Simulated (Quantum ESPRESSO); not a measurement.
# The (001) face of hcp Ti (6-atom slab): surface electronic structure, part 4 of 4

How far below the vacuum do the levels of the (001) face of hcp Ti (6-atom slab) lie, and where along the normal do they sit?

Quantum ESPRESSO 7.5; DFT, PBEsol, plane waves, ultrasoft GBRV pseudopotentials, scalar-relativistic.

So far, work function, upper face (eV): step 5 (planar potential and vacuum level) 4.47.

## (6) Bands by layer

The bands are solved at chosen points on the fixed potential, and their plane-wave coefficients give each state's share by layer.

Contents of bands.in:

```
&control
  calculation = 'bands'
  prefix = 'pes'
  outdir = './tmp'
  pseudo_dir = './pp'
  verbosity = 'high'
/
&system
  ibrav = 0
  nat = 6
  ntyp = 1
  ecutwfc = 40.0
  ecutrho = 200.0
  occupations = 'smearing'
  nbnd = 44
  smearing = 'fd'
  degauss = 0.00367
/
&electrons
  conv_thr = 3.6e-08
  mixing_beta = 0.3
  electron_maxstep = 120
  mixing_mode = 'local-TF'
  diago_full_acc = .true.
/
ATOMIC_SPECIES
Ti 47.8670 ti_pbesol_v1.4.uspp.F.UPF
CELL_PARAMETERS angstrom
 2.949999950 0.000000000 0.000000000
 -1.474999970 2.554773710 0.000000000
 0.000000000 0.000000000 25.699998360
ATOMIC_POSITIONS crystal
Ti 0.333333330 0.666666670 0.717740040
Ti 0.666666670 0.333333330 0.635424870
Ti 0.333333330 0.666666670 0.545525290
Ti 0.666666670 0.333333330 0.454474710
Ti 0.333333330 0.666666670 0.364575130
Ti 0.666666670 0.333333330 0.282259960
K_POINTS crystal
48
 0.33333333 0.33333333 0.00000000 1
 0.31666667 0.31666667 0.00000000 1
 0.30000000 0.30000000 0.00000000 1
 0.28333333 0.28333333 0.00000000 1
 0.26666667 0.26666667 0.00000000 1
 0.25000000 0.25000000 0.00000000 1
 ! [... 40 more points ...]
 0.36666667 0.26666667 0.00000000 1
 0.35000000 0.30000000 0.00000000 1
```

Command:

```console
> OMP_NUM_THREADS=1 mpirun -n 4 pw.x -nk 4 -in bands.in > bands.out
```

Output:

```text
[banner, memory and clock lines left out]
Program PWSCF v.7.5 starts

          URL

     Atomic positions and unit cell read from directory:
     ./tmp/pes.save/

     Message from routine setup:
     using ibrav=0 with symmetry is DISCOURAGED, use correct ibrav instead

     G-vector sticks info

     bravais-lattice index     =            0
     lattice parameter (alat)  =       5.5747  a.u.
     unit-cell volume          =    1307.0859 (a.u.)^3
     number of atoms/cell      =            6
     number of atomic types    =            1
     number of electrons       =        72.00
     number of Kohn-Sham states=           44
     kinetic-energy cutoff     =      40.0000  Ry
     charge density cutoff     =     200.0000  Ry
     Exchange-correlation= SLA  PW   PSX  PSC
                           (   1   4  10   8   0   0   0)

     celldm(1)=   5.574692  celldm(2)=   0.000000  celldm(3)=   0.000000
     celldm(4)=   0.000000  celldm(5)=   0.000000  celldm(6)=   0.000000

     crystal axes: (cart. coord. in units of alat)
               a(1) = (   1.000000   0.000000   0.000000 )
               a(2) = (  -0.500000   0.866025   0.000000 )
               a(3) = (   0.000000   0.000000   8.711864 )

     reciprocal axes: (cart. coord. in units 2 pi/alat)
               b(1) = (  1.000000  0.577351 -0.000000 )
               b(2) = (  0.000000  1.154701  0.000000 )
               b(3) = (  0.000000 -0.000000  0.114786 )

     PseudoPot. # 1 for Ti read from file:
     ./pp/ti_pbesol_v1.4.uspp.F.UPF
     Pseudo is Ultrasoft + core correction, Zval = 12.0
     Generated by new atomic code, or converted to UPF format
     Using radial grid of  851 points,  6 beta functions with:
                l(1) =   0
                l(2) =   0
                l(3) =   1
                l(4) =   1
                l(5) =   2
                l(6) =   2
     Q(r) pseudized with  6 coefficients,  rinner =    1.000   1.000   1.000
                                                       1.000   1.000

     atomic species   valence    mass     pseudopotential
     Ti               12.00    47.86700     Ti( 1.00)

     12 Sym. Ops., with inversion, found

                                    s                        frac. trans.

      isym =  1     identity

 cryst.   s( 1) = (     1          0          0      )
                  (     0          1          0      )
                  (     0          0          1      )

 cart.    s( 1) = (  1.0000000  0.0000000  0.0000000 )
                  (  0.0000000  1.0000000  0.0000000 )
                  (  0.0000000  0.0000000  1.0000000 )

      isym =  2     180 deg rotation - cart. axis [1,0,0]

 cryst.   s( 2) = (     1          0          0      )
                  (    -1         -1          0      )
                  (     0          0         -1      )

 cart.    s( 2) = (  1.0000000 -0.0000000  0.0000000 )
                  (  0.0000000 -1.0000000  0.0000000 )
                  (  0.0000000  0.0000000 -1.0000000 )

      isym =  3     120 deg rotation - cryst. axis [0,0,1]

 cryst.   s( 3) = (     0          1          0      )
                  (    -1         -1          0      )
                  (     0          0          1      )

 cart.    s( 3) = ( -0.5000000 -0.8660258  0.0000000 )
[...]
isym =  4     120 deg rotation - cryst. axis [0,0,-1]

 cryst.   s( 4) = (    -1         -1          0      )
[...]
cart.    s( 4) = ( -0.5000000  0.8660258  0.0000000 )
[...]
isym =  5     180 deg rotation - cryst. axis [0,1,0]

 cryst.   s( 5) = (    -1         -1          0      )
[...]
cart.    s( 5) = ( -0.5000000 -0.8660258  0.0000000 )
[...]
isym =  6     180 deg rotation - cryst. axis [1,1,0]

 cryst.   s( 6) = (     0          1          0      )
[...]
cart.    s( 6) = ( -0.5000000  0.8660258  0.0000000 )
[...]
isym =  7     inversion

 cryst.   s( 7) = (    -1          0          0      )
[...]
cart.    s( 7) = ( -1.0000000 -0.0000000  0.0000000 )
[...]
isym =  8     inv. 180 deg rotation - cart. axis [1,0,0]

 cryst.   s( 8) = (    -1          0          0      )
[...]
cart.    s( 8) = ( -1.0000000  0.0000000  0.0000000 )
[...]
isym =  9     inv. 120 deg rotation - cryst. axis [0,0,1]

 cryst.   s( 9) = (     0         -1          0      )
[...]
cart.    s( 9) = (  0.5000000  0.8660258  0.0000000 )
[...]
isym = 10     inv. 120 deg rotation - cryst. axis [0,0,-1]

 cryst.   s(10) = (     1          1          0      )
[...]
cart.    s(10) = (  0.5000000 -0.8660258  0.0000000 )
[...]
isym = 11     inv. 180 deg rotation - cryst. axis [0,1,0]

 cryst.   s(11) = (     1          1          0      )
[...]
cart.    s(11) = (  0.5000000  0.8660258  0.0000000 )
[...]
(  0.0000000  0.0000000  1.0000000 )

      isym = 12     inv. 180 deg rotation - cryst. axis [1,1,0]

 cryst.   s(12) = (     0         -1          0      )
                  (    -1          0          0      )
                  (     0          0          1      )

[...]
cart. coord. in units 2pi/alat
        k(    1) = (   0.3333333   0.5773505   0.0000000), wk =   0.0416667
        k(    2) = (   0.3166667   0.5484830   0.0000000), wk =   0.0416667
        k(    3) = (   0.3000000   0.5196155   0.0000000), wk =   0.0416667
        k(    4) = (   0.2833333   0.4907480   0.0000000), wk =   0.0416667
        k(    5) = (   0.2666667   0.4618804   0.0000000), wk =   0.0416667
        k(    6) = (   0.2500000   0.4330129   0.0000000), wk =   0.0416667
        k(    7) = (   0.2333333   0.4041454   0.0000000), wk =   0.0416667
        k(    8) = (   0.2166667   0.3752779   0.0000000), wk =   0.0416667
        k(    9) = (   0.2000000   0.3464103   0.0000000), wk =   0.0416667
        k(   10) = (   0.1833333   0.3175428   0.0000000), wk =   0.0416667
[...]
cryst. coord.
[...]
k(   44) = (   0.4166667   0.1666667   0.0000000), wk =   0.0416667
        k(   45) = (   0.4000000   0.2000000   0.0000000), wk =   0.0416667
        k(   46) = (   0.3833333   0.2333333   0.0000000), wk =   0.0416667
        k(   47) = (   0.3666667   0.2666667   0.0000000), wk =   0.0416667
        k(   48) = (   0.3500000   0.3000000   0.0000000), wk =   0.0416667

     Dense  grid:    62655 G-vectors     FFT dimensions: (  25,  25, 225)

     Smooth grid:    44787 G-vectors     FFT dimensions: (  24,  24, 200)

     Dynamical RAM for                 wfc:       3.75 MB

     Dynamical RAM for     wfc (w. buffer):       3.75 MB

     Dynamical RAM for           str. fact:       0.96 MB

     Dynamical RAM for           local pot:       0.00 MB

     Dynamical RAM for          nlocal pot:       9.20 MB

     Dynamical RAM for                qrad:       1.14 MB

     Dynamical RAM for          rho,v,vnew:       6.09 MB

     Dynamical RAM for           G-vectors:       3.93 MB

     Dynamical RAM for          h,s,v(r/c):       0.35 MB

     Dynamical RAM for          <psi|beta>:       0.07 MB

     Dynamical RAM for                 psi:       7.50 MB

     Dynamical RAM for                hpsi:       7.50 MB

     Dynamical RAM for                spsi:       7.50 MB

     Dynamical RAM for      wfcinit/wfcrot:       7.54 MB

     Dynamical RAM for           addusdens:      46.60 MB

     Check: negative core charge=   -0.000005

     The potential is recalculated from file :
     ./tmp/pes.save/charge-density

     negative rho (up, down):  2.816E-03 0.000E+00
     Starting wfcs are   60 randomized atomic wfcs

     Band Structure Calculation
     Davidson diagonalization with overlap

     Computing kpt #:     1  of    12 on this pool

     Computing kpt #:     2  of    12 on this pool

     Computing kpt #:     3  of    12 on this pool

     Computing kpt #:     4  of    12 on this pool

     Computing kpt #:     5  of    12 on this pool

     Computing kpt #:     6  of    12 on this pool

     Computing kpt #:     7  of    12 on this pool

     Computing kpt #:     8  of    12 on this pool

     Computing kpt #:     9  of    12 on this pool

     Computing kpt #:    10  of    12 on this pool

     Computing kpt #:    11  of    12 on this pool

     Computing kpt #:    12  of    12 on this pool
     c_bands:  1 eigenvalues not converged

     ethr =  5.00E-11,  avg # of iterations = 78.5

     End of band structure calculation

          k = 0.3333 0.5774 0.0000 (  5586 PWs)   bands (ev):

   -51.3322 -51.3322 -51.2550 -51.2550 -51.1084 -51.1084 -27.9358 -27.9358
   -27.9092 -27.9092 -27.8574 -27.8525 -27.8091 -27.8091 -27.7792 -27.6843
   -27.6481 -27.6481 -27.5450 -27.5340 -27.4554 -27.4554 -27.3927 -27.3927
     3.4790   3.5487   3.7659   3.8035   3.8035   3.9134   3.9458   3.9458
     3.9482   4.4092   4.4092   5.0833   5.0833   5.3061   5.3061   5.3160
     5.3213   5.5261   5.5261   6.7306

          k = 0.3167 0.5485 0.0000 (  5564 PWs)   bands (ev):

   -51.3326 -51.3326 -51.2574 -51.2533 -51.1086 -51.1086 -27.9412 -27.9340
   -27.9191 -27.9097 -27.8554 -27.8480 -27.8115 -27.8050 -27.7718 -27.6811
   -27.6530 -27.6422 -27.5436 -27.5313 -27.4556 -27.4523 -27.3942 -27.3908
     3.4741   3.5283   3.6957   3.7416   3.7791   3.8797   3.9032   3.9888
     4.0490   4.3941   4.4614   5.0440   5.0893   5.2802   5.2900   5.3482
     5.3542   5.5360   5.5682   6.7160

          k = 0.3000 0.5196 0.0000 (  5564 PWs)   bands (ev):

[...]
5.4172   5.5947   5.6410   6.6701

          k = 0.2833 0.4907 0.0000 (  5582 PWs)   bands (ev):

[...]
5.4857   5.6780   5.7286   6.5957

          k = 0.2667 0.4619 0.0000 (  5572 PWs)   bands (ev):

[...]
5.5631   5.7705   5.8238   6.5006

          k = 0.2500 0.4330 0.0000 (  5560 PWs)   bands (ev):

[...]
5.6552   5.8639   5.9230   6.3955

          k = 0.2333 0.4041 0.0000 (  5564 PWs)   bands (ev):

[...]
5.7578   5.9540   6.0225   6.2929

          k = 0.2167 0.3753 0.0000 (  5564 PWs)   bands (ev):

[...]
5.8577   6.0370   6.1173   6.2075

          k = 0.2000 0.3464 0.0000 (  5586 PWs)   bands (ev):

[...]
5.9426   6.0878   6.1730   6.2034

          k = 0.1833 0.3175 0.0000 (  5587 PWs)   bands (ev):

[...]
6.0074   6.0767   6.2210   6.2786

[...]
k = 0.4167 0.4330 0.0000 (  5546 PWs)   bands (ev):

[...]
5.7512   6.0328   6.0869   6.5830

          k = 0.4000 0.4619 0.0000 (  5552 PWs)   bands (ev):

[...]
5.5881   5.8850   5.9000   6.6198

          k = 0.3833 0.4907 0.0000 (  5548 PWs)   bands (ev):

[...]
5.4675   5.7355   5.7546   6.6561

          k = 0.3667 0.5196 0.0000 (  5564 PWs)   bands (ev):

[...]
5.3959   5.6087   5.6482   6.6908

          k = 0.3500 0.5485 0.0000 (  5568 PWs)   bands (ev):

   -51.3325 -51.3325 -51.2572 -51.2534 -51.1086 -51.1086 -27.9401 -27.9360
   -27.9173 -27.9138 -27.8567 -27.8451 -27.8104 -27.8062 -27.7712 -27.6820
   -27.6526 -27.6419 -27.5436 -27.5317 -27.4556 -27.4519 -27.3943 -27.3910
     3.4715   3.5165   3.6740   3.7515   3.8292   3.8449   3.9131   4.0027
     4.0196   4.4188   4.4448   5.0418   5.0799   5.3006   5.3108   5.3423
     5.3449   5.5361   5.5694   6.7188

     XML data file, pseudopotentials, collected wavefunctions

                                        0.00s GPU  (     928 calls)
```

The job ended after 55 s (4 MPI ranks of Intel Xeon Platinum 8488C (Sapphire Rapids), shared host; 3.7 min of CPU time).

A(k,E), total over k along the path and E. Zero: Fermi level.

Ten even steps from '0' (0.0 eV⁻¹) to '9' (13.8 eV⁻¹), each cell a mean:
```
001244446898889877776532233100
344333333469997432232344445543
765432124542223443232111123467
223433344322222343321000001222
333344542100000023433333443333
655555210000000001223322223456
774222210000000000112111112466
124321121000000012222322345421
000221111110000111112345542000
000021011111111101012322100000
000001100101110110112000000000
000001110011111001110000000000
000000110000000010100000000000
000000010010001101100000000000
000000001001110011000000000000
000000001110001110000000000000
000000000111111100000000000000
000000000001110000000000000000
000000000000000000000000000000
000000000000000000000000000000
000000000000000000000000000000
000000000000000000000000000000
```
Columns: k along the path (Å⁻¹) from 0 to 3.36; rows upwards: E (eV) from -7.7 to 0.981.

A(k,E), top over k along the path and E. Zero: Fermi level.

Values in eV⁻¹, 12 rows by 16 columns, each cell a mean:
```
1.09 1.57 1.83 1.74 2.33 3.81 4.60 4.28 3.23 2.55 2.44 2.00 1.79 1.98 2.02 1.11
2.77 2.14 1.22 1.31 1.94 2.03 1.45 1.74 2.13 1.56 1.29 0.91 0.59 0.97 1.79 2.76
1.59 1.84 2.63 2.14 1.22 0.34 0.15 0.20 0.73 1.62 1.58 1.25 1.10 1.20 1.55 1.58
2.96 2.14 1.32 1.05 0.22 0.06 0.05 0.05 0.09 0.50 1.07 1.08 1.05 1.16 2.01 2.93
0.21 0.86 0.94 0.58 0.78 0.38 0.11 0.21 0.66 0.79 0.84 1.58 2.12 2.15 1.13 0.23
0.05 0.07 0.57 0.56 0.48 0.66 0.80 0.73 0.58 0.47 0.76 0.78 0.40 0.18 0.07 0.05
0.02 0.03 0.08 0.56 0.44 0.39 0.47 0.45 0.36 0.54 0.45 0.05 0.04 0.03 0.03 0.02
0.01 0.01 0.02 0.20 0.58 0.44 0.43 0.44 0.48 0.50 0.06 0.02 0.02 0.02 0.01 0.01
0.01 0.01 0.01 0.02 0.30 0.60 0.51 0.55 0.52 0.09 0.02 0.01 0.01 0.01 0.01 0.01
0.01 0.01 0.01 0.01 0.03 0.25 0.38 0.34 0.09 0.01 0.01 0.01 0.01 0.01 0.01 0.01
0.00 0.01 0.01 0.01 0.01 0.02 0.03 0.03 0.01 0.01 0.01 0.01 0.01 0.01 0.01 0.00
0.00 0.00 0.00 0.00 0.01 0.01 0.01 0.01 0.01 0.01 0.00 0.00 0.00 0.00 0.00 0.00
```
Columns: k along the path (Å⁻¹) from 0 to 3.36; rows upwards: E (eV) from -7.7 to 0.981.

A(k,E), middle over k along the path and E. Zero: Fermi level.

Values in eV⁻¹, 12 rows by 16 columns, each cell a mean:
```
0.51 0.86 1.61 2.05 2.13 3.01 4.02 3.50 2.33 2.26 2.44 1.86 1.32 1.56 1.00 0.52
2.21 2.04 1.57 1.27 1.83 1.71 1.03 1.37 1.95 1.49 0.69 0.42 0.33 0.70 1.84 2.21
1.33 1.56 1.88 1.77 1.07 0.28 0.09 0.13 0.69 1.34 1.70 1.77 1.82 1.82 1.67 1.32
3.64 2.45 1.48 1.08 0.27 0.06 0.04 0.05 0.09 0.59 1.11 0.89 0.69 0.89 2.19 3.62
0.19 0.98 0.89 0.47 0.67 0.53 0.15 0.33 0.71 0.61 0.66 1.31 2.03 2.18 1.18 0.21
0.05 0.08 0.71 0.48 0.40 0.43 0.71 0.56 0.42 0.42 0.70 1.06 0.57 0.22 0.07 0.05
0.02 0.03 0.13 0.60 0.40 0.36 0.42 0.41 0.34 0.41 0.61 0.07 0.04 0.04 0.03 0.02
0.01 0.01 0.02 0.34 0.42 0.42 0.42 0.43 0.33 0.62 0.11 0.02 0.02 0.02 0.01 0.01
0.01 0.01 0.01 0.03 0.51 0.38 0.22 0.25 0.62 0.16 0.02 0.01 0.01 0.01 0.01 0.01
0.01 0.01 0.01 0.01 0.04 0.50 0.66 0.65 0.17 0.02 0.01 0.01 0.01 0.01 0.01 0.01
0.01 0.01 0.01 0.01 0.01 0.03 0.05 0.04 0.02 0.01 0.01 0.01 0.01 0.01 0.01 0.01
0.00 0.00 0.00 0.00 0.01 0.01 0.01 0.01 0.01 0.01 0.00 0.00 0.00 0.00 0.00 0.00
```
Columns: k along the path (Å⁻¹) from 0 to 3.36; rows upwards: E (eV) from -7.7 to 0.981.

Peaks of A(k,E) at the labelled points: for each region the eleven nearest the zero at most, each over 6 % of that point's highest, and the highest may be left out; weight and spread sum the levels within three half widths or 0.3 eV, so near peaks share levels. Peaks of the spectral function, the first 40 of 73 rows:

```tsv
point	weight on	E (eV)	A (1/eV)	weight near the peak	rms spread of levels (eV)
K	total	-1.66	8.335	5	0.138
K	total	-1.38	16.25	8	0.129
K	total	-1.26	18.85	7	0.075
K	total	-0.78	8.842	2	0
K	total	-0.1	10.18	6	0.108
K	total	0.12	17.77	8	0.157
K	total	0.32	10.37	6	0.101
K	top	-1.66	3.355	1.739	0.139
K	top	-1.4	4.704	2.339	0.144
K	top	-1.28	4.856	1.863	0.075
K	top	-0.78	3.595	0.841	0
K	top	-0.1	3.171	2.127	0.103
K	top	0.12	6.844	2.981	0.152
K	top	0.32	4.303	2.403	0.102
K	middle	-1.7	1.715	0.683	0.138
K	middle	-1.26	9.198	3.274	0.073
K	middle	-0.8	1.661	0.319	0
K	middle	-0.12	3.854	1.746	0.112
K	middle	0.1	4.143	2.039	0.154
K	middle	0.32	1.766	1.195	0.094
Γ	total	-6	4.099	1	0
Γ	total	-5.46	4.077	1	0
Γ	total	-4.66	4.044	1	0
Γ	total	-3.76	4.125	1	0
Γ	total	-3.08	4.269	1	0
Γ	total	-2.76	4.273	1	0
Γ	total	-0.18	8.47	2	0.004
Γ	total	0.58	24.81	11	0.124
Γ	total	0.64	24.54	10	0.094
Γ	top	-6	0.977	0.233	0
Γ	top	-5.46	1.736	0.432	0
Γ	top	-4.66	1.348	0.332	0
Γ	top	-3.76	1.406	0.34	0
Γ	top	-3.08	1.795	0.433	0
Γ	top	-2.76	1.106	0.248	0
Γ	top	-0.18	3.678	0.885	0.004
Γ	top	0.58	9.178	3.758	0.1
Γ	top	0.64	9.213	3.646	0.088
Γ	middle	-6	2.144	0.533	0
Γ	middle	-5.48	0.605	0.137	0
```

States with weight above 0.08 nearest the zero at K of the zone, within the window kept, -6.0 to 1.1 eV (levels that the program groups as degenerate share a row):

```tsv
E (eV)	weight, total	weight, top	weight, middle
-1.39	2.00	0.58	0.84
-1.28	1.00	0.30	0.41
-1.25	2.00	0.60	0.80
-1.25	1.00	0.08	0.85
-0.79	2.00	0.84	0.32
-0.11	2.00	0.58	0.84
0.11	2.00	0.57	0.86
0.12	1.00	0.49	0.02
0.12	1.00	0.49	0.02
0.33	2.00	0.85	0.29
```

States with weight above 0.08 nearest the zero at Γ of the zone, within the window kept, -6.0 to 1.1 eV (levels that the program groups as degenerate share a row):

```tsv
E (eV)	weight, total	weight, top	weight, middle
-2.76	1.00	0.25	0.51
-0.19	1.00	0.44	0.12
-0.18	1.00	0.45	0.10
0.32	1.00	0.11	0.78
0.46	1.00	0.33	0.35
0.56	2.00	0.66	0.69
0.57	2.00	0.83	0.33
0.66	4.00	1.55	0.91
0.82	1.00	0.28	0.43
0.95	1.00	0.30	0.40
```

States with weight above 0.08 nearest the zero at M of the zone, within the window kept, -6.0 to 1.1 eV (levels that the program groups as degenerate share a row):

```tsv
E (eV)	weight, total	weight, top	weight, middle
-2.13	1.00	0.40	0.20
-1.49	1.00	0.35	0.30
-1.25	1.00	0.45	0.09
-0.94	1.00	0.28	0.45
-0.82	1.00	0.27	0.47
-0.79	1.00	0.22	0.57
0.28	1.00	0.43	0.14
0.43	1.00	0.43	0.14
0.47	1.00	0.29	0.41
0.70	1.00	0.45	0.09
```

## (7) What came out

* work function: 4.47 eV
* states held at the top: 0.12 eV at K (49 % on each face); 0.12 eV at K (49 % on each face); -1.65 eV at K (48 % on each face)

What this shows: The Fermi level of the (001) face of hcp Ti (6-atom slab) lies 4.47 eV below the vacuum. 3 levels of weight over 0.3 between −3.0 and 1.1 eV at the labelled points keep to the outer layers (over 36 % in the top region, under 6 % in the middle), as surface states do (in so thin a slab a quantum-well level with a node in the middle can look the same); of these the nearest to the zero is at 0.12 eV (K), an empty state that only inverse or two-photon photoemission would see. Small or evenly spaced maxima in the DOS and spectra can be ripples of the k-mesh or the slab's few quantum-well levels. The slab's own atoms span 11.2 Å, so bulk bands appear as a few quantum-well levels, and states of the two faces can mix.

[Logs are printed without paths, hosts, clocks, repeated set-up lines and the standing remarks that a program may print on its own settings, such as how far it seeks lower states.]

[Hosts, paths, dates, database ids (printed as entryN), source tags and the programs' standing remarks are cut or masked in the printed files.]

[Maps of the electrostatic potential energy from the unnamed code leave out the sawtooth potential of an applied field or a dipole correction, so their vacuum need not be flat; work functions include it.]
